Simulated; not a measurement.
# A scaling study of G0W0 on ScHO2 (P6_3/mmc)

Wanted: scaling of time and memory of G0W0 for ScHO2 (P6_3/mmc), at one physical accuracy.

Main program and level: unnamed code; G0W0 on r2SCAN, plane waves, PAW.

### Step 1. Set-up

The structure is hexagonal, space group P6_3/mmc (No. 194). The conventional cell has a = 3.234 Å, b = 3.234 Å, c = 9.062 Å, α = 90.00°, β = 90.00°, γ = 120.00°. Sc has 6 O at 2.14 Å nearest. Nearest to H lie 2 O at 1.22 Å. Nearest to O lie 1 H at 1.22 Å and 3 Sc at 2.14 Å. Farther neighbours and most contacts between anions are not listed.

The cell and positions are those that the Materials Project relaxed with its own functionals (PBE, PBE+U or r2SCAN), kept fixed. The default PAW set here is soft_2. Its files were made with PBE.

### Step 2. 8 atoms (1×1×1 cells), 6×6×2 mesh

Now the one-shot GW correction: screening in the RPA, then the self-energy of the levels asked for.

Input file input.yaml:

```yaml
crystal:
  lattice:
    - [3.2335320624, 0.0, 0.0]
    - [-1.6167660312, 2.80032091, 0.0]
    - [0.0, 0.0, 9.062126]
  atoms:
    - { symbol: Sc, position: [0.0, 0.0, 0.5] }
    - { symbol: Sc, position: [0.0, 0.0, 0.0] }
    - { symbol: H, position: [0.66666667, 0.33333333, 0.75] }
    - { symbol: H, position: [0.33333333, 0.66666667, 0.25] }
    - { symbol: O, position: [0.66666667, 0.33333333, 0.615588] }
    - { symbol: O, position: [0.66666667, 0.33333333, 0.884412] }
    - { symbol: O, position: [0.33333333, 0.66666667, 0.115588] }
    - { symbol: O, position: [0.33333333, 0.66666667, 0.384412] }
kpoints:
  mp_grid: { grid: [6, 6, 2] }
hamiltonian:
  xc: r2scan
scf:
  occupations: { method: fixed }
gw:
  n_empty_bands: 86
  ecut_chi: 60.0
  qp_bands: [v1, c1]
  qp_kpoints: band_edges
  screening: { model: contour_deformation }
```

The run is started by

```
> dft run input.yaml --threads 16 --pin off --max-ram 36864MiB --backend cpu --events-out ev --progress --plain --runs-dir out
```

Numbers of over 12 decimals in the logs are rounded to 6 here.

Output:

```text
Engine: dft, aarch64-unknown-linux-gnu
Pseudopotentials: kind: paw
Pseudopotential: Sc, paw, valence charge 11, recommended cutoff 500 eV (meta_gga), Sc.paw
Pseudopotential: H, paw, valence charge 1, recommended cutoff 500 eV (meta_gga), H.paw
Pseudopotential: O, paw, valence charge 6, recommended cutoff 500 eV (meta_gga), O.paw
Functional definition: r2SCAN
  parameter k0 = 0.174
  parameter k1 = 0.065
  parameter a1 = 4.9479
  exchange = r2scan_x(k0 = k0, k1 = k1, a1 = a1)
  correlation = r2scan_c
Crystal: 8 atoms, lattice volume = 82.057 Å³
Basis set: ecut = 500 eV, 2091 PW (Γ), exchange–correlation on 96×96×288 points (64 copies of the dense FFT grid, shifted against one another)
Bands: 32, of which v1, the nominal top of the filled ones, is band 24 counted from 1 (23 counted from 0)
Symmetry: 24 space group operations
Space group: P63/mmc (ITA 194), of the structure as read, at distance tolerance 4.3e-5 Å
k-points: 14 of 72
Non-local potential: Sc, projectors of the file, l = 0: 3, l = 1: 2, l = 2: 3, l = 3: 1
Non-local potential: H, projectors of the file, l = 0: 2, l = 1: 1
Non-local potential: O, projectors of the file, l = 0: 2, l = 1: 2, l = 2: 1
PAW form: soft (Blöchl's): semilocal exchange-correlation on the pseudo side does not see the compensation charge
PAW frozen core: Sc, regenerated for the run's functional (the file was generated under x = pbe(κ = 0.804, μ = 0.219515), c = pbe(β = 0.066725))
PAW frozen core: O, regenerated for the run's functional (the file was generated under x = pbe(κ = 0.804, μ = 0.219515), c = pbe(β = 0.066725))
PAW one-centre angular grid: Sc, 590 points (default); XC on 160 Gauss nodes
PAW one-centre angular grid: H, 302 points (default); XC on 160 Gauss nodes
PAW one-centre angular grid: O, 302 points (default); XC on 160 Gauss nodes
Initial density: superposition of atomic densities (neutral atoms: chi_scale 0, normalization atom), corrected by the library's trained network
Initial wavefunctions: pseudopotential atomic-orbital guess
Functional: x = r2scan, c = r2scan; τ floored in thin density (d = 2e-4 eV/Å³)
SCF iter   1: F=—  HF=-6598.829671 eV  |F-HF|=—  |Δ(HF+E_count)|=         —  Δρ=1.31e-2  dr2=1.56e-1  dr2_τ=3.20e-1  ethr=1.77e-3  ⟨swp⟩=4.2  Hψ=1639  notcnv=0  defer=55
preconditioner: auto → Resta (q_TF=auto, 2.495 Å⁻¹)  ε∞=3.2  [insulator: Δε(μ)=4.506 eV  Ē_g=18.152 eV  n_scr=24 (ndim 8)  ℏωp=27.2 eV  f_vac=0.102  ε∞_Penn≈3.2]
SCF iter   2: F=—  HF=-6598.963311 eV  |F-HF|=—  |Δ(HF+E_count)|=   1.34e-1  Δρ=5.77e-3  dr2=1.17e-2  dr2_τ=4.95e-3  ethr=3.25e-4  ⟨swp⟩=2.3  Hψ=838  notcnv=0  defer=60
SCF iter   3: F=—  HF=-6598.962040 eV  |F-HF|=—  |Δ(HF+E_count)|=   1.27e-3  Δρ=2.25e-3  dr2=2.54e-3  dr2_τ=2.73e-4  ethr=2.45e-5  ⟨swp⟩=3.2  Hψ=806  notcnv=0  defer=81
SCF iter   4: F=—  HF=-6598.962067 eV  |F-HF|=—  |Δ(HF+E_count)|=   2.73e-5  Δρ=5.69e-4  dr2=1.40e-4  dr2_τ=3.03e-5  ethr=5.30e-6  ⟨swp⟩=2.9  Hψ=686  notcnv=0  defer=81
SCF iter   5: F=—  HF=-6598.962118 eV  |F-HF|=—  |Δ(HF+E_count)|=   5.09e-5  Δρ=1.11e-4  dr2=1.06e-5  dr2_τ=6.57e-7  ethr=2.92e-7  ⟨swp⟩=2.1  Hψ=746  notcnv=0  defer=81
SCF iter   6: F=—  HF=-6598.962120 eV  |F-HF|=—  |Δ(HF+E_count)|=   2.07e-6  Δρ=2.37e-5  dr2=5.63e-7  dr2_τ=3.11e-8  ethr=2.20e-8  ⟨swp⟩=2.5  Hψ=741  notcnv=0  defer=26
SCF iter   7: F=-6598.962120 eV  HF=-6598.962120 eV  |F-HF|=1.66e-9  |Δ(HF+E_count)|=   9.39e-8  Δρ=5.35e-6  dr2=2.23e-8  dr2_τ=1.63e-9  ethr=2.08e-10  ⟨swp⟩=8.7  Hψ=1511  notcnv=0
SCF 1 converged in 7 iterations: F = -6598.962120 eV  dr2 = 2.23e-8
[...]
NSCF: frozen V_eff on 14 k-points
G₀W₀ screening: q 1/14
[... further progress lines ...]
SCF converged after 7 iterations
Free energy (F): -6598.962120 eV
Harris-Foulkes:  -6598.962120 eV  (|F-HF|=1.66e-9)
Internal energy: -6598.962120 eV  (E = F + TS)
E sigma→0 (E₀):  -6598.962120 eV
Fermi energy:    5.568643 eV
--- Per-component energies (eV) ---
  E_band       = -449.019504
  E_kinetic    = 1258.821370
  E_local      = -3393.662072  (includes V_loc(G=0)·N_el)
  E_nonlocal   = 345.652798
  E_hartree    = 1209.438226
  E_xc         = -517.151532
  E_vxc        = -740.291578  (∫ρ·V_xc dr)
  E_paw        = -2566.008136  (= ΣΔE_a)
  E_vpaw       = -386.959725  (= ΣTr[D̂ρ^β])
  E_aug_tail   = 0.003382  (compensation charges beyond the density's cutoff)
  E_vtau       = 48.532252  (kinetic-family band-sum trace: ∫τ·v_τ [+ j·A + Jᵃ·Aᵃ] dr)
  E_ewald      = -2935.451409
  E_core_change = -0.604747  (= ΣΔE_core)
  E_smearing   = -0.000000  (= −TS)
  E_closure    = 0.000000  (closes the sum)
  Σ components = -6598.962120   (vs F -6598.962120, Δ=0.00e0)
--- Band table (eV; the first three rows and the last of 14) ---
  k-point 0: bands = [... 20 lower, 4.9321, 5.3947, 5.3947, 5.4407, 10.6348, 10.8233, 10.8233, 10.9015, ... 4 higher]
  k-point 1: bands = [... 20 lower, 5.1766, 5.1766, 5.1766, 5.1766, 10.8627, 10.8627, 10.8627, 10.8627, ... 4 higher]
  k-point 2: bands = [... 20 lower, 4.6882, 4.8087, 5.1558, 5.5686, 10.4682, 10.8605, 10.9660, 11.1646, ... 4 higher]
  k-point 13: bands = [... 20 lower, 4.5016, 4.5016, 4.5686, 4.5686, 10.8920, 10.8920, 11.3299, 11.3299, ... 4 higher]
--- G₀W₀: contour deformation, 6 samples at zero and on the imaginary axis and 1 off it, 72 q-points, 86 empty bands' worth ---
  eigenvalues of the whole cell's RPA ε∞ on this k-mesh (on a slab, of 1 + 4πα/V) = 3.5797, 3.5797, 3.5894; static W/v taken at q = 0 is 0.279102
  gw.qp_kpoints: band_edges: 10 of 14 stored k-points solved, in 1 pass; an edge of the gap read off the rows below is read off those points alone
    valence top: of the k-points left out ik 12 came nearest to being solved in a further pass, in band 24 (counted from 1, as in the quasiparticle table): it holds the edge there only if its correction is more favourable than any solved in that band by at least 0.693 eV; those differ by 0.194 eV
    conduction bottom: of the k-points left out ik 11 came nearest to being solved in a further pass, in band 25 (counted from 1, as in the quasiparticle table): it holds the edge there only if its correction is more favourable than any solved in that band by at least 0.798 eV; those differ by 0.405 eV
    ik  band        ε_KS         Σx   Σc(E_QP)       V_xc       Z   E_QP_lin       E_QP  E_QP is
     0    24      5.4407   -25.9727     4.3697   -21.5253  0.7822     5.3631     5.3632  root
     0    25     10.6348    -8.9601    -5.3155   -16.0615  0.7912    12.4697    12.4207  root
     1    24      5.1766   -26.1912     4.7102   -21.2560  0.7753     4.9510     4.9516  root
     1    25     10.8627   -10.5573    -5.9424   -18.6903  0.7769    13.1367    13.0532  root
     2    24      5.5686   -26.2744     4.4234   -21.7888  0.7816     5.5064     5.5065  root
     2    25     10.4682    -9.7205    -5.4966   -17.1912  0.7883    12.5027    12.4423  root
     3    24      4.9419   -25.8584     4.6626   -20.9393  0.7740     4.6846     4.6854  root
     3    25     10.6699   -10.2493    -5.5715   -17.8693  0.7844    12.7854    12.7183  root
     4    24      5.4050   -26.1976     4.4771   -21.6089  0.7796     5.2932     5.2934  root
     4    25      9.9897    -9.4225    -5.2390   -16.5384  0.7962    11.9157    11.8665  root
     5    24      4.7660   -25.3760     4.4082   -20.7630  0.7767     4.5607     4.5612  root
     5    25     10.3656   -10.2160    -5.2856   -17.4613  0.7893    12.3826    12.3252  root
     6    24      5.0953   -26.0072     4.5325   -21.2940  0.7777     4.9142     4.9146  root
     6    25      9.7534    -9.2147    -5.1293   -16.1668  0.8002    11.6203    11.5762  root
     7    24      4.6111   -25.1532     4.3348   -20.6252  0.7759     4.4174     4.4178  root
     7    25     10.2118   -10.1871    -5.1864   -17.3014  0.7913    12.1935    12.1396  root
     8    24      5.5259   -26.3472     4.4785   -21.7818  0.7803     5.4389     5.4390  root
     8    25     10.5367    -9.6878    -5.6225   -17.3111  0.7846    12.6029    12.5375  root
    10    24      5.1540   -26.0492     4.5484   -21.3228  0.7773     4.9756     4.9760  root
    10    25     10.2168    -9.6554    -5.3484   -16.9322  0.7917    12.2000    12.1451  root
```

Elapsed: 8.2 s, on 16 threads of Arm Neoverse V2, shared host; peak memory 0.96 GiB; 97 s of CPU time.

The column dr2 measures how far the density is from self-consistency, as an energy; F and HF (Harris–Foulkes) agree once it is small.

Numbers from this step:

```
bands summed                                 : 110
RPA ε∞ on this mesh (eigenvalues)            : 3.580, 3.580, 3.589
plane waves in the screening matrix          : 83
q-points in the mesh                         : 72
G0W0 gap on the mesh                         : 6.070 eV
k of the valence top                         : 0, 0.1667, 0
k of the conduction bottom                   : 0, -0.5, 0
starting gap on the mesh                     : 4.185 eV
Z at the valence top                         : 0.7816
Z at the conduction bottom                   : 0.8002
least direct G0W0 gap on the computed points : 6.573 eV
```

The gap on the mesh goes from 4.18 eV to 6.07 eV, a correction of +1.88 eV. Between the two edge states, bare exchange in place of the xc potential would open the gap by 11.44 eV, and correlation takes back 9.55 eV.

### Step 3. No symmetry, 6×6×2 mesh

input.yaml: that of step 2 with these lines changed.

```diff
@@ -14,2 +14,3 @@
     - { symbol: O, position: [0.33333333, 0.66666667, 0.384412] }
+  symmetry: { detect: false }
 kpoints:
```

Output:

```text
[...]
Crystal: 8 atoms, lattice volume = 82.057 Å³
Basis set: ecut = 500 eV, 2091 PW (Γ), exchange–correlation on 96×96×288 points (64 copies of the dense FFT grid, shifted against one another)
Bands: 32, of which v1, the nominal top of the filled ones, is band 24 counted from 1 (23 counted from 0)
Symmetry: 1 space group operations
k-points: 40 of 72 (time reversal used)
[...]
4    25      9.9897    -9.4226    -5.2390   -16.5384  0.7962    11.9157    11.8665  root
[...]
38    24      5.0954   -26.0072     4.5325   -21.2940  0.7777     4.9143     4.9147  root
    38    25      9.7534    -9.2148    -5.1293   -16.1668  0.8002    11.6203    11.5761  root
    39    24      4.6111   -25.1532     4.3348   -20.6252  0.7759     4.4174     4.4179  root
    39    25     10.2117   -10.1872    -5.1864   -17.3014  0.7913    12.1935    12.1396  root
[key lines of the parts left out:]
SCF converged after 7 iterations
Free energy (F): -6598.962120 eV
Fermi energy:    5.568671 eV
```

Wall time 44 s (16 threads); peak memory 1.6 GiB.

This step gave:

```
bands summed                                 : 110
RPA ε∞ on this mesh (eigenvalues)            : 3.580, 3.580, 3.589
plane waves in the screening matrix          : 83
G0W0 gap on the mesh                         : 6.070 eV
k of the valence top                         : 0.1667, -0.1667, 0
k of the conduction bottom                   : -0.5, -0.5, 0
starting gap on the mesh                     : 4.185 eV
least direct G0W0 gap on the computed points : 6.573 eV
```

Against the run with 6×6×2 mesh, 86 empty bands, screening to 60 eV, the gap moves by −0.0001 eV.

### Step 4. 1 thread, 6×6×2 mesh

input.yaml: that of step 3 with these lines changed.

```diff
@@ -14,3 +14,2 @@
     - { symbol: O, position: [0.33333333, 0.66666667, 0.384412] }
-  symmetry: { detect: false }
 kpoints:
```

The run is started by

```
> dft run input.yaml --threads 1 --pin off --max-ram 36864MiB --backend cpu --events-out ev --progress --plain --runs-dir out
```

Output:

```text
[...]
Crystal: 8 atoms, lattice volume = 82.057 Å³
Basis set: ecut = 500 eV, 2091 PW (Γ), exchange–correlation on 96×96×288 points (64 copies of the dense FFT grid, shifted against one another)
Bands: 32, of which v1, the nominal top of the filled ones, is band 24 counted from 1 (23 counted from 0)
Symmetry: 24 space group operations
[...]
k-points: 14 of 72
[...]
3    25     10.6699   -10.2493    -5.5715   -17.8693  0.7844    12.7854    12.7183  root
[...]
8    24      5.5259   -26.3472     4.4785   -21.7818  0.7803     5.4389     5.4390  root
     8    25     10.5367    -9.6878    -5.6225   -17.3111  0.7846    12.6029    12.5375  root
    10    24      5.1540   -26.0492     4.5484   -21.3228  0.7773     4.9756     4.9760  root
    10    25     10.2168    -9.6554    -5.3484   -16.9322  0.7917    12.2000    12.1451  root
[key lines of the parts left out:]
SCF converged after 7 iterations
Free energy (F): -6598.962120 eV
Fermi energy:    5.568643 eV
```

Run time: 67 s. Hardware: 1 thread; peak memory 0.48 GiB.

Numbers from this step:

```yaml
bands_summed: 110
rpa_eps_infinity_on_this_mesh_eigenvalues: 3.580, 3.580, 3.589
plane_waves_in_the_screening_matrix: 83
g0w0_gap_on_the_mesh: 6.070 eV
k_of_the_valence_top: 0, 0.1667, 0
k_of_the_conduction_bottom: 0, -0.5, 0
starting_gap_on_the_mesh: 4.185 eV
least_direct_g0w0_gap_on_the_computed_points: 6.573 eV
```

Against the run with 6×6×2 mesh, 86 empty bands, screening to 60 eV, the gap moves by +0.000 eV.

### Step 5. 2 threads, 6×6×2 mesh

input.yaml is that of step 4.

The run is started by

```
> dft run input.yaml --threads 2 --pin off --max-ram 36864MiB --backend cpu --events-out ev --progress --plain --runs-dir out
```

Output:

```text
[...]
Crystal: 8 atoms, lattice volume = 82.057 Å³
Basis set: ecut = 500 eV, 2091 PW (Γ), exchange–correlation on 96×96×288 points (64 copies of the dense FFT grid, shifted against one another)
Bands: 32, of which v1, the nominal top of the filled ones, is band 24 counted from 1 (23 counted from 0)
Symmetry: 24 space group operations
[...]
k-points: 14 of 72
[...]
3    25     10.6699   -10.2493    -5.5715   -17.8693  0.7844    12.7854    12.7183  root
[...]
8    24      5.5259   -26.3472     4.4785   -21.7818  0.7803     5.4389     5.4390  root
     8    25     10.5367    -9.6878    -5.6225   -17.3111  0.7846    12.6029    12.5375  root
    10    24      5.1540   -26.0492     4.5484   -21.3228  0.7773     4.9756     4.9760  root
    10    25     10.2168    -9.6554    -5.3484   -16.9322  0.7917    12.2000    12.1451  root
[key lines of the parts left out:]
SCF converged after 7 iterations
Free energy (F): -6598.962120 eV
Fermi energy:    5.568643 eV
```

Run time: 36 s. Hardware: 2 threads; peak memory 0.49 GiB.

(Unchanged from step 4.)

Against the run with 6×6×2 mesh, 86 empty bands, screening to 60 eV, the gap moves by +0.000 eV.

### Step 6. 4 threads, 6×6×2 mesh

input.yaml is that of step 5.

The run is started by

```
> dft run input.yaml --threads 4 --pin off --max-ram 36864MiB --backend cpu --events-out ev --progress --plain --runs-dir out
```

Output:

```text
[...]
Crystal: 8 atoms, lattice volume = 82.057 Å³
Basis set: ecut = 500 eV, 2091 PW (Γ), exchange–correlation on 96×96×288 points (64 copies of the dense FFT grid, shifted against one another)
Bands: 32, of which v1, the nominal top of the filled ones, is band 24 counted from 1 (23 counted from 0)
Symmetry: 24 space group operations
[...]
k-points: 14 of 72
[...]
3    25     10.6699   -10.2493    -5.5715   -17.8693  0.7844    12.7854    12.7183  root
[...]
8    24      5.5259   -26.3472     4.4785   -21.7818  0.7803     5.4389     5.4390  root
     8    25     10.5367    -9.6878    -5.6225   -17.3111  0.7846    12.6029    12.5375  root
    10    24      5.1540   -26.0492     4.5484   -21.3228  0.7773     4.9756     4.9760  root
    10    25     10.2168    -9.6554    -5.3484   -16.9322  0.7917    12.2000    12.1451  root
[key lines of the parts left out:]
SCF converged after 7 iterations
Free energy (F): -6598.962120 eV
Fermi energy:    5.568643 eV
```

Run time: 20 s. Hardware: 4 threads; peak memory 0.58 GiB.

This step gave:

* bands summed: 110
* RPA ε∞ on this mesh (eigenvalues): 3.580, 3.580, 3.589
* plane waves in the screening matrix: 83
* G0W0 gap on the mesh: 6.070 eV
* k of the valence top: 0, 0.1667, 0
* k of the conduction bottom: 0, -0.5, 0
* starting gap on the mesh: 4.185 eV
* least direct G0W0 gap on the computed points: 6.573 eV

Against the run with 6×6×2 mesh, 86 empty bands, screening to 60 eV, the gap moves by +0.000 eV.

### Step 7. 8 threads, 6×6×2 mesh

input.yaml is that of step 6.

The run is started by

```
> dft run input.yaml --threads 8 --pin off --max-ram 36864MiB --backend cpu --events-out ev --progress --plain --runs-dir out
```

Output:

```text
[...]
Crystal: 8 atoms, lattice volume = 82.057 Å³
Basis set: ecut = 500 eV, 2091 PW (Γ), exchange–correlation on 96×96×288 points (64 copies of the dense FFT grid, shifted against one another)
Bands: 32, of which v1, the nominal top of the filled ones, is band 24 counted from 1 (23 counted from 0)
Symmetry: 24 space group operations
[...]
k-points: 14 of 72
[...]
3    25     10.6699   -10.2493    -5.5715   -17.8693  0.7844    12.7854    12.7183  root
[...]
8    24      5.5259   -26.3472     4.4785   -21.7818  0.7803     5.4389     5.4390  root
     8    25     10.5367    -9.6878    -5.6225   -17.3111  0.7846    12.6029    12.5375  root
    10    24      5.1540   -26.0492     4.5484   -21.3228  0.7773     4.9756     4.9760  root
    10    25     10.2168    -9.6554    -5.3484   -16.9322  0.7917    12.2000    12.1451  root
[key lines of the parts left out:]
SCF converged after 7 iterations
Free energy (F): -6598.962120 eV
Fermi energy:    5.568643 eV
```

Elapsed: 12 s, on 8 threads; peak memory 0.73 GiB.

(Unchanged from step 4.)

Against the run with 6×6×2 mesh, 86 empty bands, screening to 60 eV, the gap moves by +0.000 eV.

(Continued in part 2 of 2.)

[Paths, hosts, dates, memory and timing lines, banners, echoed tables and standing remarks are left out of the program output.]

[Logs are printed without paths, hosts, clocks, repeated set-up lines and the standing remarks that a program may print on its own settings, such as how far it seeks lower states.]

[Runs of the session that timed out or met a known fault of the program may be left out.]

[Cells called generated may have been cut or substituted from an entry of the Crystallography Open Database or the Materials Project.]

[Hosts, paths, dates, database ids (printed as entryN), source tags and the programs' standing remarks are cut or masked in the printed files.]
